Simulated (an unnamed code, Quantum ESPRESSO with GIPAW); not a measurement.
# Solid-state NMR of C2HF by GIPAW, part 2 of 2

Wanted: NMR shieldings and quadrupolar couplings for each site of C2HF.

Quantum ESPRESSO with GIPAW; PBEsol.

So far. Step 3 (Shieldings): In this run the largest span is that of C(1) (site symmetry 2), with principal values -62.7, 16.7 and 166.8 ppm. On F(2) the least shielded direction lies along its short bond to C.

### Step 4. Electric field gradients

Level of this step: DFT, PBEsol, plane-wave PAW, default files, scalar-relativistic, field gradients (unnamed code).

2H has a quadrupole moment, which couples to the field gradient and broadens the lines. The gradient is a property of the ground-state density and needs no response; it is taken from a second code that counts the whole PAW charge. C_Q = eQV_zz/h, with Q = 0.00285783 barn for 2H.

This step: DFT, PBEsol, plane-wave PAW, default files (PAW set soft_2), scalar-relativistic, field gradients (unnamed code), on the same atoms.

The input, input.yaml:

```yaml
crystal:
  lattice:
    - [3.7119, -5.795, 0.0]
    - [3.7119, 5.795, 0.0]
    - [-2.7290108785, 0.0, 6.497456188]
  atoms:
    - { symbol: F, position: [0.0770590089, 0.2428618489, 0.654029113] }
    - { symbol: F, position: [0.7571381511, 0.9229409911, 0.845970887] }
    - { symbol: F, position: [0.9229409911, 0.7571381511, 0.345970887] }
    - { symbol: F, position: [0.2428618489, 0.0770590089, 0.154029113] }
    - { symbol: F, position: [0.3010197917, 0.6989802083, 0.75] }
    - { symbol: F, position: [0.6989802083, 0.3010197917, 0.25] }
    - { symbol: C, position: [0.6563750206, 0.3436249794, 0.75] }
    - { symbol: C, position: [0.3436249794, 0.6563750206, 0.25] }
    - { symbol: C, position: [0.4215025265, 0.2267797474, 0.7004948637] }
    - { symbol: C, position: [0.7732202526, 0.5784974735, 0.7995051363] }
    - { symbol: C, position: [0.5784974735, 0.7732202526, 0.2995051363] }
    - { symbol: C, position: [0.2267797474, 0.4215025265, 0.2004948637] }
    - { symbol: C, position: [0.3042194715, 0.3484975269, 0.7012003573] }
    - { symbol: C, position: [0.6515024731, 0.6957805285, 0.7987996427] }
    - { symbol: C, position: [0.6957805285, 0.6515024731, 0.2987996427] }
    - { symbol: C, position: [0.3484975269, 0.3042194715, 0.2012003573] }
    - { symbol: C, position: [0.4168617398, 0.5831382602, 0.75] }
    - { symbol: C, position: [0.5831382602, 0.4168617398, 0.25] }
    - { symbol: H, position: [0.7505499253, 0.2494500747, 0.75] }
    - { symbol: H, position: [0.2494500747, 0.7505499253, 0.25] }
    - { symbol: H, position: [0.3281642339, 0.0426418392, 0.6614354915] }
    - { symbol: H, position: [0.9573581608, 0.6718357661, 0.8385645085] }
    - { symbol: H, position: [0.6718357661, 0.9573581608, 0.3385645085] }
    - { symbol: H, position: [0.0426418392, 0.3281642339, 0.1614354915] }
kpoints:
  mp_grid: { grid: [3, 3, 3] }
scf:
  occupations: { method: fixed }
hamiltonian:
  xc: pbesol
  pseudopotentials: { kind: paw, frozen_core: stored }
output:
  forces: false
  stress: false
  efg: { quadrupole_moments_barn: { H: 0.00285783 } }
```

Command:

```console
$ dft run input.yaml --threads 4 --pin off --max-ram 16384MiB --backend cpu --events-out ev --progress --plain --runs-dir out
```

The program printed:

```text
[... set-up, SCF cycles and energies left out ...]
--- PAW observables at the nuclei: V_zz in 10²¹ V/m², potentials from the cell's mean, atoms counted from 1 ---
  atom   1  F  V_zz =   +28.135127   η = 0.1687   by run symmetry: allowed
  atom   2  F  V_zz =   +28.135127   η = 0.1687   by run symmetry: allowed
  atom   3  F  V_zz =   +28.135127   η = 0.1687   by run symmetry: allowed
  atom   4  F  V_zz =   +28.135127   η = 0.1687   by run symmetry: allowed
  atom   5  F  V_zz =   +28.659006   η = 0.1376   by run symmetry: allowed
  atom   6  F  V_zz =   +28.659006   η = 0.1376   by run symmetry: allowed
  atom   7  C  V_zz =    +2.678841   η = 0.1099   by run symmetry: allowed
  atom   8  C  V_zz =    +2.678841   η = 0.1099   by run symmetry: allowed
  atom   9  C  V_zz =    +1.935142   η = 0.3789   by run symmetry: allowed
  atom  10  C  V_zz =    +1.935142   η = 0.3789   by run symmetry: allowed
  atom  11  C  V_zz =    +1.935142   η = 0.3789   by run symmetry: allowed
  atom  12  C  V_zz =    +1.935142   η = 0.3789   by run symmetry: allowed
  atom  13  C  V_zz =    +4.187646   η = 0.7796   by run symmetry: allowed
  atom  14  C  V_zz =    +4.187646   η = 0.7796   by run symmetry: allowed
  atom  15  C  V_zz =    +4.187646   η = 0.7796   by run symmetry: allowed
  atom  16  C  V_zz =    +4.187646   η = 0.7796   by run symmetry: allowed
  atom  17  C  V_zz =    +4.491329   η = 0.4325   by run symmetry: allowed
  atom  18  C  V_zz =    +4.491329   η = 0.4325   by run symmetry: allowed
  atom  19  H  V_zz =    +2.788269   η = 0.0547   by run symmetry: allowed   C_q = +0.1927 MHz
  atom  20  H  V_zz =    +2.788269   η = 0.0547   by run symmetry: allowed   C_q = +0.1927 MHz
  atom  21  H  V_zz =    +2.786060   η = 0.0626   by run symmetry: allowed   C_q = +0.1925 MHz
  atom  22  H  V_zz =    +2.786060   η = 0.0626   by run symmetry: allowed   C_q = +0.1925 MHz
  atom  23  H  V_zz =    +2.786060   η = 0.0626   by run symmetry: allowed   C_q = +0.1925 MHz
  atom  24  H  V_zz =    +2.786060   η = 0.0626   by run symmetry: allowed   C_q = +0.1925 MHz
[the lines on potentials at the nuclei are left out]
```

Run time: 3.2 s. Hardware: 4 threads of Arm Neoverse V1, shared host; peak memory 0.77 GiB.

### Step 5. Sites, surroundings and shifts

A shielding is counted from the bare nucleus and a shift from a reference compound, with the opposite sign. A fitted line does better than one reference, as its slope takes up part of the functional's error. For ¹H and ⁷Li, with little paramagnetic shielding, slope and scatter come mostly from geometry, vibration and the shape term.

To turn shieldings into shifts, lines fitted to measured solids are used. 13C: δ = (162.2 − σ), zero at TMS, fitted to 6 measured values, from C, KHCO3, Li2CO3, MgCO3, Na2CO3 and SiC, with a scatter of 0.77 ppm r.m.s., on σ without the shape term; 1H: δ = (29.71 − σ) / 1.204, zero at TMS, fitted to 11 measured values, from Ca(BH4)2, Ca(OH)2, CsH2PO4, LiBH4, LiH, MgH2, NaH, NaOH and NH4H2PO4, with a scatter of 0.61 ppm r.m.s., with σ taken with the shape term of a sphere (6.4 ppm here). Kinds of site that fitted badly were split off after the misses were seen, so the scatter is that of the points kept.

Covalently bonded atoms count as neighbours within 1.18 times the sum of their radii. Otherwise a cation's neighbours lie within 1.2 times its shortest bond (1.3 for large cations, each anion's radius taken off where they differ), and an anion's are the cations that count it.

| site | atom no. | atoms in cell | surroundings | bonds (Å) | δ_iso (ppm) | C_Q (MHz) | η_Q |
| --- | --- | --- | --- | --- | --- | --- | --- |
| F(1) | 1 | 4 | bound to C | 1.347 | - | - | - |
| F(2) | 5 | 2 | bound to C | 1.343 | - | - | - |
| C(1) | 7 | 2 | CC2H | 1.09 to 1.39 | 122.0 | - | - |
| C(2) | 9 | 4 | CC2H | 1.09 to 1.39 | 110.5 | - | - |
| C(3) | 13 | 4 | CFC2 | 1.35 to 1.39 | 153.8 | - | - |
| C(4) | 17 | 2 | CFC2 | 1.34 to 1.39 | 141.7 | - | - |
| H(1) | 19 | 2 | bound to C | 1.091 | 5.77 | 0.193 | 0.05 |
| H(2) | 21 | 4 | bound to C | 1.093 | 5.55 | 0.193 | 0.06 |

The 2 F sites spread over 30.8 ppm in shielding, from F(1) (least shielded) to F(2). The 4 C sites spread over 43.3 ppm in shielding, from C(3) (least shielded) to C(2). The 2 H sites spread over 0.27 ppm in shielding, from H(1) (least shielded) to H(2).

Simulated spectrum: 13C static powder, 9.4 T (100.7 MHz), lines broadened by 4.6 ppm; rigid lattice, with dipolar and J couplings left out.

δ (ppm), intensity and a bar:
```
    252.4       0.00 
    243.6       0.00 
    234.8       0.00 
    225.9       0.02 #
    217.8       0.06 ##
    209.0       0.20 ######
    200.1       0.27 ########
    192.0       0.35 ###########
    183.2       0.46 ##############
    174.3       0.62 ###################
    166.2       0.99 ##############################
    165.5       1.00 ##############################
    157.4       1.00 ##############################
    148.5       0.84 #########################
    139.7       0.76 #######################
    131.6       0.77 #######################
    122.7       0.68 ####################
    113.9       0.59 ##################
    105.8       0.54 ################
     96.9       0.47 ##############
     88.1       0.29 #########
     80.0       0.20 ######
     71.2       0.19 ######
     62.3       0.18 #####
     53.5       0.17 #####
     45.4       0.17 #####
     36.5       0.16 #####
     27.7       0.15 #####
     19.6       0.15 ####
     10.7       0.08 ###
      1.9       0.04 #
     -6.2       0.01 
    -15.1       0.00 
    -23.9       0.00 
    -32.0       0.00
```

Most prominent maxima (ppm: height): 165.5: 1.00.

Simulated spectrum, 1H MAS at 25 kHz, 16.4 T (698.3 MHz), lines broadened by 0.5 ppm; rigid lattice, with dipolar and J couplings left out: a single narrow line at 5.62 ppm.

At this broadening the 2 sites give 1 resolved isotropic line.

Simulated spectrum: 19F MAS at 62.5 kHz, 16.4 T (657.3 MHz), lines broadened by 2 ppm; the axis counts ppm from the isotropic position of F(2), as −Δσ; rigid lattice, with dipolar and J couplings left out. Its lines over 1.5 % of the strongest:

```csv
offset (ppm),area
125.9,0.13
95.1,0.09
30.8,1.00
0.0,0.46
-64.3,0.10
-95.1,0.06
-159.4,0.03
-190.2,0.02
```

Spinning sidebands lie 95.1 ppm apart.

At this broadening the 2 isotropic lines are resolved; in a real sample the residual dipolar coupling among these abundant spins may hide that.

### Step 6. Outcome

```json
{
  "13C shift": "153.8, 141.7, 122.0, 110.5 ppm",
  "1H shift": "5.77, 5.55 ppm",
  "2H size of C_Q": "0.193, 0.193 MHz",
  "19F shielding without shape term": "273.7, 304.4 ppm"
}
```

In words: 13C has 4 sites, in the ratio 2:1:1:2: C(3) (CFC2) at a shift of 153.8, C(4) (CFC2) at a shift of 141.7, C(1) (CC2H) at a shift of 122.0 and C(2) (CC2H) at a shift of 110.5 ppm. 1H has 2 sites, in the ratio 1:2: H(1) (bound to C) at a shift of 5.77 and H(2) (bound to C) at a shift of 5.55 ppm. The closest two lie 0.22 ppm apart, less than the scatter of the reference line; errors within one crystal cancel in part, but their order is not certain. No sound run at another cutoff or mesh is at hand, so convergence rests on the f-sum rule and on experience with these files. Hydrogen's values are less sure: spans of ¹H carry errors of some ppm on PAW files, the bulk susceptibility matters on its narrow scale, and it is treated as a fixed classical nucleus at 0 K. This build of gipaw.x prints that it is not audited and that its numbers are no references by themselves. It also reports spline_ps as false although the input sets it; why was not traced. The field gradients use PAW files made for PBE.

[Banner, clock, file and message-heading lines were taken out of the pw.x and gipaw.x logs.]

[Logs are printed without paths, hosts, clocks, repeated set-up lines and the standing remarks that a program may print on its own settings, such as how far it seeks lower states.]

[Hosts, paths, dates, database ids (printed as entryN), source tags and the programs' standing remarks are cut or masked in the printed files.]

[Where no reference line passes its bar on scatter, no shift is given, so a measured shift of this compound may stand uncompared.]

[This study's Quantum ESPRESSO runs used a patched development version (8.0dev).]
